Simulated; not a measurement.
# Ta_Hf (+1) in a 96-atom cell of HfO2 (P2_1/c)

One charge state (+1) of a substitutional impurity in HfO2 (P2_1/c), run in a cell of 96 host atoms with 1 Hf taken out and 1 Ta put in.

Method: plane-wave PAW DFT, r2SCAN; relaxation and single points of a defect supercell at fixed charge in a uniform background.

### Step 1. The structure

The cell holds 96 atoms: 31 Hf, 64 O and 1 Ta. Cell: a = 10.229 Å, b = 10.363 Å, c = 10.593 Å, α = 90.0°, β = 99.5°, γ = 90.0°. It derives from HfO2 (space group P2_1/c). Nearest the centre at fractional (0.638, 0.521, 0.604): Ta88 at 0.00 Å, O93 at 2.04 Å, O22 at 2.05 Å, O68 at 2.14 Å, O84 at 2.14 Å, O91 at 2.16 Å, O53 at 2.24 Å, O90 at 2.25 Å. The cell carries charge +1.

Screening for the image-charge correction: ε∞ = principal values (4.69, 5.07, 5.10), ε0 = principal values (14.94, 18.84, 20.97), from a response run on this crystal (DFPT, PBEsol) at that run's own cell.

The cell's shortest repeat is 10.2 Å.

### Step 2. Geometry, r2SCAN

Each atom starts 0.05 Å or so off its site in a random direction. Forces are taken at one point at (¼, ¼, ¼). The cell holds 1 electron fewer than the neutral one, with a uniform background that keeps it neutral on the whole.

Contents of qp1.relax/input.yaml:

```yaml
crystal:
  lattice:
    - [5.1147261, 0.0, 0.00439019]
    - [0.0, 5.18131446, 0.0]
    - [-0.87521973, 0.0, 5.22383692]
  atoms:
    - { symbol: Hf, position: [0.27617736, 0.45817268, 0.70826145] }
    - { symbol: Hf, position: [0.72382264, 0.95817268, 0.79173855] }
    - { symbol: Hf, position: [0.72382264, 0.54182732, 0.29173855] }
    - { symbol: Hf, position: [0.27617736, 0.04182732, 0.20826145] }
    - { symbol: O, position: [0.44799702, 0.74237159, 0.97842199] }
    - { symbol: O, position: [0.55200298, 0.24237159, 0.52157801] }
    - { symbol: O, position: [0.55200298, 0.25762841, 0.02157801] }
    - { symbol: O, position: [0.44799702, 0.75762841, 0.47842199] }
    - { symbol: O, position: [0.06994267, 0.3334755, 0.34426316] }
    - { symbol: O, position: [0.93005733, 0.8334755, 0.15573684] }
    - { symbol: O, position: [0.93005733, 0.6665245, 0.65573684] }
    - { symbol: O, position: [0.06994267, 0.1665245, 0.84426316] }
  supercell: [2, 2, 2]
  defects: [{ substitution: { at: 87, symbol: Ta } }]
total_charge: 1
basis:
  ecutwfc: 500
  xc_grid: 2
hamiltonian:
  xc: r2scan
  pseudopotentials: { kind: paw, paw: { folder: soft_1 } }
kpoints:
  mp_grid: { grid: [1, 1, 1], shift: [0.25, 0.25, 0.25] }
scf:
  occupations: { method: fixed }
  max_iter: 100
output:
  forces: true
  charged_corrections:
    epsilon: [[5.04, 0.0, 0.14], [0.0, 5.07, 0.0], [0.14, 0.0, 4.75]]
    static_epsilon: [[20.65, 0.0, 1.35], [0.0, 18.84, 0.0], [1.35, 0.0, 15.26]]
relax:
  f_tol: 0.02
  max_steps: 80
  random_displacement: { amplitude: 0.05, seed: 5772 }
checkpoint:
  write: "../qp1.relax.run"
  compress: false
  write_wavefunctions: true
  write_every: 100000
```

Command:

```console
$ dft run input.yaml --threads 5 --pin off --max-ram 37683MiB --backend cuda --events-out ev --progress --plain --runs-dir out
```

Numbers of over 12 decimals in the logs are rounded to 6 here.

The program printed:

```text
[... repeated set-up lines and file paths are left out, and long positions are rounded to six places ...]
Engine: dft, x86_64-unknown-linux-gnu
Pseudopotentials: kind: paw
Pseudopotential: Hf, paw, valence charge 26, recommended cutoff 500 eV (meta_gga), soft_1/Hf.paw
Pseudopotential: O, paw, valence charge 6, recommended cutoff 500 eV (meta_gga), soft_1/O.paw
Pseudopotential: Ta, paw, valence charge 13, recommended cutoff 500 eV (meta_gga), soft_1/Ta.paw
Functional definition: r2SCAN
  parameter k0 = 0.174
  parameter k1 = 0.065
  parameter a1 = 4.9479
  exchange = r2scan_x(k0 = k0, k1 = k1, a1 = a1)
  correlation = r2scan_c
device memory: the entry about to start is reckoned to put 7.2 GiB on a device that reports 70.6 GiB free
GPU FFT provider: cuFFT
GPU libraries: cuBLAS 13.8.2, cuFFT 12.4.0, cuSOLVER 12.3.4
Crystal: 96 atoms, lattice volume = 1107.655 Å³
Basis set: ecut = 500 eV, 28081 PW (Γ), exchange–correlation on 150×160×160 points (8 copies of the dense FFT grid, shifted against one another)
Bands: 722, of which v1, the nominal top of the filled ones, is band 601 counted from 1 (600 counted from 0)
Symmetry: 1 space group operations
k-points: 1
Non-local potential: Hf, projectors of the file, l = 0: 3, l = 1: 2, l = 2: 2, l = 3: 3
Non-local potential: O, projectors of the file, l = 0: 2, l = 1: 2, l = 2: 1
Non-local potential: Ta, projectors of the file, l = 0: 3, l = 1: 2, l = 2: 2, l = 3: 1
PAW form: soft (Blöchl's): semilocal exchange-correlation on the pseudo side does not see the compensation charge
PAW frozen core: Hf, regenerated for the run's functional (the file was generated under x = pbe(κ = 0.804, μ = 0.219515), c = pbe(β = 0.066725))
PAW frozen core: O, regenerated for the run's functional (the file was generated under x = pbe(κ = 0.804, μ = 0.219515), c = pbe(β = 0.066725))
PAW frozen core: Ta, regenerated for the run's functional (the file was generated under x = pbe(κ = 0.804, μ = 0.219515), c = pbe(β = 0.066725))
PAW one-centre angular grid: Hf, 974 points (default); XC on 224 Gauss nodes
PAW one-centre angular grid: O, 302 points (default); XC on 160 Gauss nodes
PAW one-centre angular grid: Ta, 590 points (default); XC on 160 Gauss nodes
Initial density: superposition of atomic densities (chi_scale 0.1, normalization cell, long waves kept (reshape's long-wave potential 0.25 eV rms))
Initial wavefunctions: pseudopotential atomic-orbital guess
GPU buffer pool allocated for 480000 grid points (all kernels)
GPU transforms: local potential: pruned to the plane-wave sphere, on 75×75×80; band sums: pruned to the plane-wave sphere, on 75×80×80
Functional: x = r2scan, c = r2scan; τ floored in thin density (d = 2e-4 eV/Å³)
SCF iter   1: F=—  HF=-534308.353735 eV  |F-HF|=—  |Δ(HF+E_count)|=         —  Δρ=9.34e-2  dr2=9.24e1  dr2_τ=5.64e0  ethr=3.10e-3  ⟨swp⟩=4.0  Hψ=1943  notcnv=0  defer=115
preconditioner: auto → Resta (q_TF=auto, 2.766 Å⁻¹)  ε∞=4.5  [insulator: Δε(μ)=3.335 eV  Ē_g=20.173 eV  n_scr=410 (ndim 8)  ℏωp=37.6 eV  f_vac=0.009  ε∞_Penn≈4.5]
SCF iter   2: F=—  HF=-534294.055799 eV  |F-HF|=—  |Δ(HF+E_count)|=    1.43e1  Δρ=4.59e-2  dr2=2.27e1  dr2_τ=1.49e0  ethr=3.10e-3  ⟨swp⟩=3.0  Hψ=1410  notcnv=0  defer=118
SCF iter   3: F=—  HF=-534292.461838 eV  |F-HF|=—  |Δ(HF+E_count)|=    1.59e0  Δρ=2.35e-2  dr2=5.33e0  dr2_τ=6.15e-1  ethr=1.89e-3  ⟨swp⟩=3.0  Hψ=1243  notcnv=0  defer=119
SCF iter   4: F=—  HF=-534290.856769 eV  |F-HF|=—  |Δ(HF+E_count)|=    1.61e0  Δρ=8.14e-3  dr2=6.15e-1  dr2_τ=4.52e-2  ethr=4.43e-4  ⟨swp⟩=2.0  Hψ=1208  notcnv=0  defer=119
SCF iter   5: F=—  HF=-534291.084547 eV  |F-HF|=—  |Δ(HF+E_count)|=   2.28e-1  Δρ=3.20e-3  dr2=1.16e-1  dr2_τ=1.55e-2  ethr=5.12e-5  ⟨swp⟩=3.0  Hψ=1211  notcnv=0  defer=119
SCF iter   6: F=—  HF=-534291.043270 eV  |F-HF|=—  |Δ(HF+E_count)|=   4.13e-2  Δρ=1.25e-3  dr2=1.39e-2  dr2_τ=3.53e-3  ethr=9.67e-6  ⟨swp⟩=3.0  Hψ=1180  notcnv=0  defer=119
SCF iter   7: F=—  HF=-534291.049613 eV  |F-HF|=—  |Δ(HF+E_count)|=   6.34e-3  Δρ=3.89e-4  dr2=1.82e-3  dr2_τ=1.32e-4  ethr=1.15e-6  ⟨swp⟩=2.0  Hψ=1207  notcnv=0  defer=119
SCF iter   8: F=—  HF=-534291.051701 eV  |F-HF|=—  |Δ(HF+E_count)|=   2.09e-3  Δρ=3.13e-4  dr2=8.70e-4  dr2_τ=1.16e-4  ethr=1.51e-7  ⟨swp⟩=2.0  Hψ=1325  notcnv=0  defer=119
SCF iter   9: F=—  HF=-534291.051457 eV  |F-HF|=—  |Δ(HF+E_count)|=   2.44e-4  Δρ=6.31e-5  dr2=4.13e-5  dr2_τ=3.03e-6  ethr=7.24e-8  ⟨swp⟩=2.0  Hψ=1176  notcnv=0  defer=119
SCF iter  10: F=—  HF=-534291.051481 eV  |F-HF|=—  |Δ(HF+E_count)|=   2.33e-5  Δρ=3.23e-5  dr2=1.02e-5  dr2_τ=1.40e-6  ethr=8.32e-10  ⟨swp⟩=5.0  Hψ=2937  notcnv=0
SCF iter  11: F=-534291.051475 eV  HF=-534291.051477 eV  |F-HF|=2.00e-6  |Δ(HF+E_count)|=   3.59e-6  Δρ=2.04e-5  dr2=3.36e-6  dr2_τ=6.11e-7  ethr=8.32e-10  ⟨swp⟩=5.0  Hψ=2421  notcnv=0
SCF 1 converged in 11 iterations: F = -534291.051475 eV  dr2 = 3.36e-6
  greatest PAW one-centre occupation: 1.000 electrons in one spin orbital (limit 2), on the Ta atom at site 87 (counted from 0), in its partial waves of l = 0
relax step   1: F+E_penalty+E_count = -534291.05147515 eV  Δ(F+E_penalty+E_count) = +0.000e0 eV  max|allowed force component| = 2.872e0 eV/Å  Δτ_max = 0.0000 Å  (11 SCF iters, dr2 threshold 1.00e-5 eV, accepted)
[... the SCF cycles and remarks between the steps are left out from here to the last step ...]
relax step   2: F+E_penalty+E_count = -534292.74187733 eV  Δ(F+E_penalty+E_count) = -1.690e0 eV  max|allowed force component| = 1.234e0 eV/Å  Δτ_max = 0.1541 Å  (7 SCF iters, dr2 threshold 1.00e-4 eV, accepted)
relax step   3: F+E_penalty+E_count = -534293.52587897 eV  Δ(F+E_penalty+E_count) = -7.840e-1 eV  max|allowed force component| = 2.697e-1 eV/Å  Δτ_max = 0.0828 Å  (7 SCF iters, dr2 threshold 9.52e-5 eV, accepted)
relax step   4: F+E_penalty+E_count = -534293.55146302 eV  Δ(F+E_penalty+E_count) = -2.558e-2 eV  max|allowed force component| = 9.525e-2 eV/Å  Δτ_max = 0.0179 Å  (6 SCF iters, dr2 threshold 4.55e-6 eV, accepted)
relax step   5: F+E_penalty+E_count = -534293.55416405 eV  Δ(F+E_penalty+E_count) = -2.701e-3 eV  max|allowed force component| = 6.568e-2 eV/Å  Δτ_max = 0.0079 Å  (6 SCF iters, dr2 threshold 5.67e-7 eV, accepted)
relax step   6: F+E_penalty+E_count = -534293.55449026 eV  Δ(F+E_penalty+E_count) = -3.262e-4 eV  max|allowed force component| = 8.705e-3 eV/Å  Δτ_max = 0.0036 Å  (5 SCF iters, dr2 threshold 5.38e-7 eV, accepted)
iter 1 solved again at ethr=2.08e-11 eV; its pass at ethr=3.10e-3 eV (dr2=2.50e-7 eV) is discarded
SCF iter   1: F=—  HF=-534293.554490 eV  |F-HF|=—  |Δ(HF+E_count)|=         —  Δρ=5.20e-6  dr2=2.50e-7  dr2_τ=4.01e-8  ethr=2.08e-11  ⟨swp⟩=3.0  Hψ=2525  notcnv=0  defer=117
SCF iter   2: F=—  HF=-534293.554490 eV  |F-HF|=—  |Δ(HF+E_count)|=   5.37e-8  Δρ=3.23e-6  dr2=1.03e-7  dr2_τ=9.26e-9  ethr=2.08e-11  ⟨swp⟩=2.0  Hψ=1201  notcnv=0  defer=117
SCF iter   3: F=-534293.554490 eV  HF=-534293.554490 eV  |F-HF|=1.40e-8  |Δ(HF+E_count)|=   1.83e-8  Δρ=2.18e-6  dr2=5.02e-8  dr2_τ=2.32e-9  ethr=8.32e-12  ⟨swp⟩=4.0  Hψ=2237  notcnv=0
SCF 7 converged in 3 iterations: F = -534293.554490 eV  dr2 = 5.02e-8
relax step   7: F+E_penalty+E_count = -534293.55449047 eV  Δ(F+E_penalty+E_count) = -2.095e-7 eV  max|allowed force component| = 8.680e-3 eV/Å  Δτ_max = 0.0000 Å  (3 SCF iters, accepted)
NSCF: frozen V_eff on 1 k-points
the band table was solved once a step of the walk had ended and its energy, with any forces and stress, was formed, with the checks that follow a solve (3040 applications of the Hamiltonian). They found nothing against the state; [...]
iter 1 solved again at ethr=4.18e-12 eV; its pass at ethr=3.10e-3 eV (dr2=5.03e-8 eV) is discarded
SCF iter   1: F=—  HF=-534293.554490 eV  |F-HF|=—  |Δ(HF+E_count)|=         —  Δρ=2.18e-6  dr2=5.02e-8  dr2_τ=2.32e-9  ethr=4.18e-12  ⟨swp⟩=2.0  Hψ=2606  notcnv=0
SCF iter   2: F=-534293.554490 eV  HF=-534293.554490 eV  |F-HF|=5.94e-9  |Δ(HF+E_count)|=   1.27e-8  Δρ=1.47e-6  dr2=2.47e-8  dr2_τ=9.52e-10  ethr=4.18e-12  ⟨swp⟩=3.0  Hψ=1799  notcnv=0
SCF 8 converged in 2 iterations: F = -534293.554490 eV  dr2 = 2.47e-8
NSCF: frozen V_eff on 1 k-points
the band table was solved once a step of the walk had ended and its energy, with any forces and stress, was formed, with the checks that follow a solve (2248 applications of the Hamiltonian). They found nothing against the state; [...]
SCF converged after 2 iterations
Free energy (F): -534293.554490 eV
Harris-Foulkes:  -534293.554490 eV  (|F-HF|=5.94e-9)
Internal energy: -534293.554490 eV  (E = F + TS)
E sigma→0 (E₀):  -534293.554490 eV
Fermi energy:    12.446410 eV
--- Per-component energies (eV) ---
  E_band       = -2408.811047
  E_kinetic    = 23815.992713
  E_local      = -231839.635451  (includes V_loc(G=0)·N_el)
  E_nonlocal   = 5197.897399
  E_hartree    = 110078.984552
  E_xc         = -12671.561385
  E_vxc        = -15505.826424  (∫ρ·V_xc dr)
  E_paw        = -258306.162852  (= ΣΔE_a)
  E_vpaw       = -5093.396724  (= ΣTr[D̂ρ^β])
  E_aug_tail   = 0.020098  (compensation charges beyond the density's cutoff)
  E_vtau       = 858.167786  (kinetic-family band-sum trace: ∫τ·v_τ [+ j·A + Jᵃ·Aᵃ] dr)
  E_ewald      = -170576.256974
  E_core_change = 7.167408  (= ΣΔE_core)
  E_smearing   = -0.000000  (= −TS)
  E_closure    = 0.000000  (closes the sum)
  E_deformation_potential = 22.116407  (in the stress; not in F)
  Σ components = -534293.554490   (vs F -534293.554490, Δ=0.00e0)
--- Forces (eV/Å), atoms counted from 1 ---
  atom   1  Hf     0.00329701    -0.00226028     0.00382132
  atom   2  Hf     0.00691151     0.00008611     0.00577072
  [... 19 atoms left out ...]
  atom  22  O      0.00025008     0.00134431    -0.00025926
  [... 30 atoms left out ...]
  atom  53  O      0.00543187    -0.00231321    -0.00212466
  [... 14 atoms left out ...]
  atom  68  O      0.00291359     0.00039698     0.00323908
  [... 15 atoms left out ...]
  atom  84  O     -0.00474735    -0.00278970     0.00119462
  atom  85  Hf    -0.00159381     0.00402002    -0.00175394
  [... 2 atoms left out ...]
  atom  88  Ta    -0.00050688    -0.00234232    -0.00867985
  [... 1 atom left out ...]
  atom  90  O     -0.00293471    -0.00424689     0.00201354
  atom  91  O      0.00111657    -0.00075158    -0.00160808
  [... 1 atom left out ...]
  atom  93  O      0.00751012    -0.00787715    -0.00506625
  [... 3 atoms left out ...]
  max |Σ_I F_I| component: 2.89e-3 eV/Å
--- Charged-cell corrections in eV (Makov–Payne, q = +1.000 e, ε = [[20.650, 0.000, 1.350], [0.000, 18.840, 0.000], [1.350, 0.000, 15.260]]) ---
  F (periodic)     = -534293.554490  (uncorrected; the corrections below are reported, never added to it)
  E_corr1          = +0.108513  (monopole, q²α_M/2ε̄L, of the cell on which ε is isotropic)
  F Makov-Payne    = -534293.445977  (F + E_corr1; no measured alignment; for a localised charge, not one spread in a band: unchecked)
  no potential alignment in this run, which stands beside a crystal: run the host's input off dft write-host-input, and read the two finished runs by dft place-levels (neither reads a slab, a wire or a sheet, whose cell leaves a vacuum)
--- Band table (eV) ---
  k-point 0: bands = ["-57.1596", "-49.5002", "-49.4956", "-49.4762", [... 714 left out ...] "21.7264", "21.7390", "21.7552", "21.7819"]
--- Relaxed structure (7 steps of the walk, 7 accepted, 0 SCFs on fresh bases) ---
  F+E_penalty+E_count = -534293.55449047 eV   max|allowed force component| = 8.680e-3 eV/Å
  atoms:
    - { symbol: Hf, position: [0.138600, 0.229561, 0.353970] }
    - { symbol: Hf, position: [0.361287, 0.480048, 0.395027] }
    [... 19 atoms left out ...]
    - { symbol: O, position: [0.473476, 0.419793, 0.580354] }
    [... 30 atoms left out ...]
    - { symbol: O, position: [0.720175, 0.375969, 0.490498] }
    [... 14 atoms left out ...]
    - { symbol: O, position: [0.718441, 0.385746, 0.733151] }
    [... 15 atoms left out ...]
    - { symbol: O, position: [0.538307, 0.581986, 0.428213] }
    - { symbol: Hf, position: [0.638582, 0.730574, 0.856146] }
    [... 2 atoms left out ...]
    - { symbol: Ta, position: [0.636853, 0.523692, 0.604864] }
    [... 1 atom left out ...]
    - { symbol: O, position: [0.771446, 0.619975, 0.758128] }
    - { symbol: O, position: [0.770848, 0.625997, 0.516387] }
    [... 1 atom left out ...]
    - { symbol: O, position: [0.536274, 0.660556, 0.669341] }
    [... 3 atoms left out ...]
```

The job ended after 18 s (1 × NVIDIA H100 80GB HBM3 with 5 threads of AMD EPYC 7R13 (Zen 3), shared host; peak memory 2.8 GiB; 29 s of CPU time).

Relaxation path:

```
step  energy less that of the first step (eV)  largest force component (eV/Å)
   1                                   0.0000                          2.8718
   2                                  -1.6904                          1.2343
   3                                  -2.4744                          0.2697
   4                                  -2.5000                          0.0952
   5                                  -2.5027                          0.0657
   6                                  -2.5030                          0.0087
   7                                  -2.5030                          0.0087
```

The atoms that moved most (Å, from the sites as typed, ahead of the random displacement, the mean shift of all atoms taken out):

```
atom      dx      dy      dz  length
 O68  -0.042   0.065  -0.064   0.101
 O22   0.086   0.025   0.025   0.093
 O91  -0.058  -0.036   0.058   0.090
 O93   0.022  -0.071  -0.030   0.080
 O84   0.028  -0.020   0.063   0.072
 O53  -0.037   0.043   0.013   0.058
  O5   0.054   0.005   0.012   0.056
 O90  -0.038  -0.019  -0.028   0.051
```

The largest force component ends at 0.0087 eV/Å, within the tolerance of 0.02 eV/Å. The energy fell by 2.50 eV, counted from the randomly displaced start.

Neighbours of Ta88 at the end:

```
atom  distance (Å)
 O93         1.941
 O22         1.969
 O68         2.053
 O84         2.065
 O91         2.075
 O90         2.189
 O53         2.208
 Hf2         3.321
```

[end of part 1 of 2]

[Logs are printed without paths, hosts, clocks, repeated set-up lines and the standing remarks that a program may print on its own settings, such as how far it seeks lower states.]

[Hosts, paths, dates, database ids (printed as entryN), source tags and the programs' standing remarks are cut or masked in the printed files.]

[A defect's name tells the site on which it was built; relaxed atoms can leave that site.]

[For some hosts the program warned that the k-mesh of the response run may be too coarse for force constants and the static dielectric constant; such warnings are not shown here.]
